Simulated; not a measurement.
# H_O (−1) in a 72-atom cell of SnO2 (P4_2/mnm), part 3 of 3

Wanted: the geometry of H_O at charge −1 in SnO2 (P4_2/mnm), and the states that it brings. We take a cell of 72 host atoms with 1 O taken out and 1 H put in.

Plane-wave PAW DFT, PBEsol and r2SCAN; relaxation and single points of a defect supercell at fixed charge in a uniform background.

So far. Step 3 (Levels and charges at this geometry): Under PBEsol at the first k-point of a 2×2×2 shifted mesh, the highest filled state is spin up, spread over 19 of 72 atoms, and the lowest empty one, 0.43 eV below it, is spin down, spread over 69 of 72 atoms. Step 4 (Single point, r2SCAN): Under r2SCAN at one point at (¼, ¼, ¼), the highest filled state is spin up, spread over 17 of 72 atoms, and the lowest empty one, 0.20 eV below it, is spin down, spread over 68 of 72 atoms.

## 5. A variation

Level of this step: plane-wave PAW DFT, PBEsol; relaxation of a defect supercell at fixed charge, one choice changed; PAW set soft_1.

The first relaxation is repeated from undisplaced atoms, with a change in its input.

Input file qm1_M2.try0/input.yaml:

```yaml
crystal:
  lattice:
    - [4.76829321, 0.0, 0.0]
    - [0.0, 4.76893569, 0.0]
    - [0.0, 0.0, 3.21137958]
  atoms:
    - { symbol: Sn, position: [0.5, 0.5, 0.5] }
    - { symbol: Sn, position: [0.0, 0.0, 0.0] }
    - { symbol: O, position: [0.3062512, 0.30634092, 0.0] }
    - { symbol: O, position: [0.8062512, 0.19365908, 0.5] }
    - { symbol: O, position: [0.1937488, 0.80634092, 0.5] }
    - { symbol: O, position: [0.6937488, 0.69365908, 0.0] }
  supercell: [2, 2, 3]
  defects: [{ substitution: { at: 27, symbol: H } }]
total_charge: -1
basis:
  ecutwfc: 420
  xc_grid: 2
hamiltonian:
  xc: pbesol
  pseudopotentials: { kind: paw, paw: { folder: soft_1 }, xc_functional: pbe }
kpoints:
  mp_grid: { grid: [1, 1, 1], shift: [0.25, 0.25, 0.25] }
magnetization:
  spin_polarized: true
  initial_magnetization: 2
  spin_locking: { lock_magnetization: hard }
scf:
  occupations: { method: fermi_dirac, width: 0.01 }
  max_iter: 60
output:
  forces: true
  charged_corrections:
    epsilon: [4.6, 4.6, 4.91]
    static_epsilon: [13.48, 13.48, 10.41]
    defect_position: [0.403126, 0.59683, 0.5]
relax:
  f_tol: 0.02
  max_steps: 40
  escape_saddle: false
```

Run with:

```console
dft run input.yaml --threads 4 --pin off --max-ram 15073MiB --backend cpu --events-out ev --progress --plain --runs-dir out
```

Numbers of over 12 decimals in the logs are rounded to 6 here.

Log:

```text
[...]
Crystal: 72 atoms, lattice volume = 876.309 Å³
Basis set: ecut = 420 eV, 17113 PW (Γ), exchange–correlation on 128×128×144 points (8 copies of the dense FFT grid, shifted against one another)
Bands: 383, of which v1, the nominal top of the filled ones, is band 310 counted from 1 (309 counted from 0)
Symmetry: 1 space group operations
k-points: 1
[...]
Starting moments: Σ|m| = 2 μB on 72 of 72 sites
[...]
SCF iter   1: F=—  HF=-169166.227280 eV  |F-HF|=—  |Δ(HF+E_count)|=         —  Δρ=3.36e-2 (↑3.22e-2 ↓3.36e-2)  dr2=3.00e1  dr2_m=8.87e-2  M=2.000 μB ∫|m|=2.013 μB  β_m=0.30  ethr=3.10e-3  ⟨swp⟩=5.0  Hψ=2780  notcnv=0  defer=109
[...]
SCF iter   9: F=-169160.109350 eV  HF=-169160.109350 eV  |F-HF|=6.25e-7  |Δ(HF+E_count)|=   6.43e-6  Δρ=9.81e-6 (↑9.69e-6 ↓9.81e-6)  dr2=3.07e-6  dr2_m=3.13e-9  M=2.000 μB ∫|m|=2.049 μB  ethr=1.61e-9  ⟨swp⟩=4.0  Hψ=2183  notcnv=0
SCF 1 converged in 9 iterations: F = -169160.109350 eV  dr2 = 3.07e-6
[...]
relax step   1: F+E_penalty+E_count = -169160.10935016 eV  Δ(F+E_penalty+E_count) = +0.000e0 eV  max|allowed force component| = 5.177e-1 eV/Å  Δτ_max = 0.0000 Å  (9 SCF iters, dr2 threshold 1.00e-5 eV, accepted)
[...]
relax step   2: F+E_penalty+E_count = -169160.22581790 eV  Δ(F+E_penalty+E_count) = -1.165e-1 eV  max|allowed force component| = 1.909e-1 eV/Å  Δτ_max = 0.1131 Å  (6 SCF iters, dr2 threshold 1.68e-5 eV, accepted)
[...]
relax step   5: F+E_penalty+E_count = -169160.24760838 eV  Δ(F+E_penalty+E_count) = -6.600e-4 eV  max|allowed force component| = 1.362e-2 eV/Å  Δτ_max = 0.0099 Å  (6 SCF iters, accepted)
NSCF: frozen V_eff on 1 k-points
[...]
SCF converged after 6 iterations
[...]
Magnetization: 2.0000 μB (311.0000 up, 309.0000 down)
Absolute magnetization: 2.0297 μB (∫|ρ↑−ρ↓|, with the PAW one-centre terms)
[...]
Per-site moments (μB) at R_I (Å): [(0.011558, 0.849476), (0.00810256, 0.851595), (0.011738, 0.851595), [... 69 left out ...]
Free energy (F): -169160.247608 eV
[...]
Internal energy: -169160.247608 eV  (E = F + TS)
E sigma→0 (E₀):  -169160.247608 eV
Fermi energy:    11.443152 (↑ 11.886348, ↓ 10.064852) eV
[...]
--- Forces (eV/Å), atoms counted from 1 ---
  atom   1  Sn    -0.00232869    -0.00271700     0.00051795
  atom   2  Sn     0.00045184    -0.00051488     0.00001446
  [... 15 atoms left out ...]
  atom  18  O      0.00260525     0.00367417    -0.00026879
  [... 6 atoms left out ...]
  atom  25  Sn    -0.00382099     0.00424892     0.00013710
  [... 1 atom left out ...]
  atom  27  O     -0.00257968    -0.00219691     0.00058991
  atom  28  H      0.00648943    -0.00889904    -0.00013649
  [... 4 atoms left out ...]
  atom  33  O     -0.00297772    -0.00232844    -0.00001374
  [... 13 atoms left out ...]
  atom  47  O     -0.00345029     0.00322746     0.00001919
  [... 14 atoms left out ...]
  atom  62  Sn     0.00700834    -0.00645047     0.00637694
  atom  63  O     -0.00310585    -0.00248664    -0.00015599
  [... 4 atoms left out ...]
  atom  68  Sn     0.00686379    -0.00634732    -0.00649171
  atom  69  O     -0.00267379    -0.00262284     0.00152621
  [... 3 atoms left out ...]
  max |Σ_I F_I| component: 1.95e-4 eV/Å
[...]
--- Band table (eV) ---
[...]
--- Relaxed structure (5 steps of the walk, 5 accepted, 0 SCFs on fresh bases) ---
  F+E_penalty+E_count = -169160.24760838 eV   max|allowed force component| = 1.362e-2 eV/Å
  atoms:
    - { symbol: Sn, position: [0.249341, 0.250817, 0.166355] }
    - { symbol: Sn, position: [0.000692, -0.000696, -1.6960767013133297e-7] }
    [... 15 atoms left out ...]
    - { symbol: O, position: [0.345057, 0.349489, 0.665102] }
    [... 6 atoms left out ...]
    - { symbol: Sn, position: [0.248355, 0.751647, 0.499999] }
    [... 1 atom left out ...]
    - { symbol: O, position: [0.151362, 0.651971, 0.329907] }
    - { symbol: H, position: [0.395712, 0.604392, 0.500007] }
    [... 4 atoms left out ...]
    - { symbol: O, position: [0.150958, 0.652291, 0.670033] }
    [... 13 atoms left out ...]
    - { symbol: O, position: [0.599305, 0.400727, 0.500000] }
    [... 14 atoms left out ...]
    - { symbol: Sn, position: [0.504464, 0.495623, 0.331510] }
    - { symbol: O, position: [0.650471, 0.654974, 0.334901] }
    [... 4 atoms left out ...]
    - { symbol: Sn, position: [0.504377, 0.495532, 0.668492] }
    - { symbol: O, position: [0.649684, 0.655524, 0.664841] }
    [... 3 atoms left out ...]
```

Elapsed: 2.8 min, on 4 threads of Arm Neoverse V1, shared host; peak memory 3.5 GiB; 11 min of CPU time.

The change under test: symmetric start. Keys that steer the run, such as step limits, occupations and the start, can differ too, as the input shows.

Relaxation path:

| step | energy less that of the first step (eV) | largest force component (eV/Å) |
| --- | --- | --- |
| 1 | 0.0000 | 0.5177 |
| 2 | -0.1165 | 0.1909 |
| 3 | -0.1330 | 0.0747 |
| 4 | -0.1376 | 0.0330 |
| 5 | -0.1383 | 0.0136 |

The atoms that moved most (Å):

| atom | dx | dy | dz | length |
| --- | --- | --- | --- | --- |
| H28 | -0.071 | 0.072 | 0.000 | 0.101 |
| Sn68 | 0.042 | -0.043 | 0.018 | 0.062 |
| Sn62 | 0.043 | -0.042 | -0.018 | 0.062 |
| O12 | -0.023 | 0.033 | 0.018 | 0.044 |
| O69 | -0.033 | 0.022 | -0.018 | 0.043 |
| O30 | 0.008 | 0.021 | -0.032 | 0.039 |
| O33 | -0.021 | -0.008 | 0.032 | 0.039 |
| O27 | -0.017 | -0.011 | -0.033 | 0.039 |

With the change (symmetric start) the relaxation ends 0.000 eV below the first, level with it.

## 6. Results

```
charge                                                                     : −1
total moment                                                               : 2.00 μB, locked in the input
energy over the lowest state of this charge, uncorrected                   : 0.71 eV
energy gained in the first finished relaxation of this state as set up     : 1.66 eV, from the randomly displaced start
largest displacement from the ideal sites (PBEsol)                         : 0.10 Å
neighbours of H28 (PBEsol)                                                 : Sn 1.99, Sn 2.18, Sn 2.19, O 2.75, O 2.88, O 2.89, O 2.89, O 2.89, O 2.94, O 2.94, O 2.94 Å
move of H28 off its site                                                   : 0.10 Å
highest filled state at the first k-point (PBEsol, 2×2×2 shifted mesh)     : spin up, spread over 19 of 72 atoms
lowest empty state at the first k-point (PBEsol, 2×2×2 shifted mesh)       : 0.43 eV below it, spin down, spread over 69 of 72 atoms
largest moment in an atom's sphere (PBEsol, 2×2×2 shifted mesh)            : 0.06 μB on O47; 1 other comes within a tenth of that
largest contact hyperfine coupling (PBEsol, 2×2×2 shifted mesh)            : -4810 MHz (119Sn, Sn25)
highest filled state at the first k-point (r2SCAN, one point at (¼, ¼, ¼)) : spin up, spread over 17 of 72 atoms
lowest empty state at the first k-point (r2SCAN, one point at (¼, ¼, ¼))   : 0.20 eV below it, spin down, spread over 68 of 72 atoms
largest contact hyperfine coupling (r2SCAN, one point at (¼, ¼, ¼))        : -5815 MHz (119Sn, Sn25)
```

**Reading.** At charge −1 the cell relaxes by 1.66 eV from its start (a figure that depends in part on that start) in its first finished relaxation; after the last one (PBEsol) atoms stand up to 0.10 Å from the ideal sites; at the first k-point (PBEsol, 2×2×2 shifted mesh) the highest filled state is spread over 19 of 72 atoms and the lowest empty one lies 0.43 eV below it. Another run of this charge, with another spin or start, lies 0.71 eV lower under PBEsol at a 2×2×2 shifted mesh, so this is not the ground state. The energy fell by 1.662 eV from the randomly displaced start; against the sites as typed, H28 ends farthest off, by 0.10 Å, once the mean shift is taken out. Under PBEsol at a 2×2×2 shifted mesh the largest force component on this structure is 0.10 eV/Å, so it isn't at rest in these settings. With the change (symmetric start) the relaxation ends 0.000 eV below the first, level with it. Limits (PBEsol results): PBEsol makes the gap too small and tends to spread out bound carriers; spin–orbit coupling, which can matter with heavy atoms, is left out; force components of up to 0.10 eV/Å remain in a run at the final settings.

[Logs are printed without paths, hosts, clocks, repeated set-up lines and the standing remarks that a program may print on its own settings, such as how far it seeks lower states.]

[Hosts, paths, dates, database ids (printed as entryN), source tags and the programs' standing remarks are cut or masked in the printed files.]

[A defect's name tells the site on which it was built; relaxed atoms can leave that site.]

[For some hosts the program warned that the k-mesh of the response run may be too coarse for force constants and the static dielectric constant; such warnings are not shown here.]
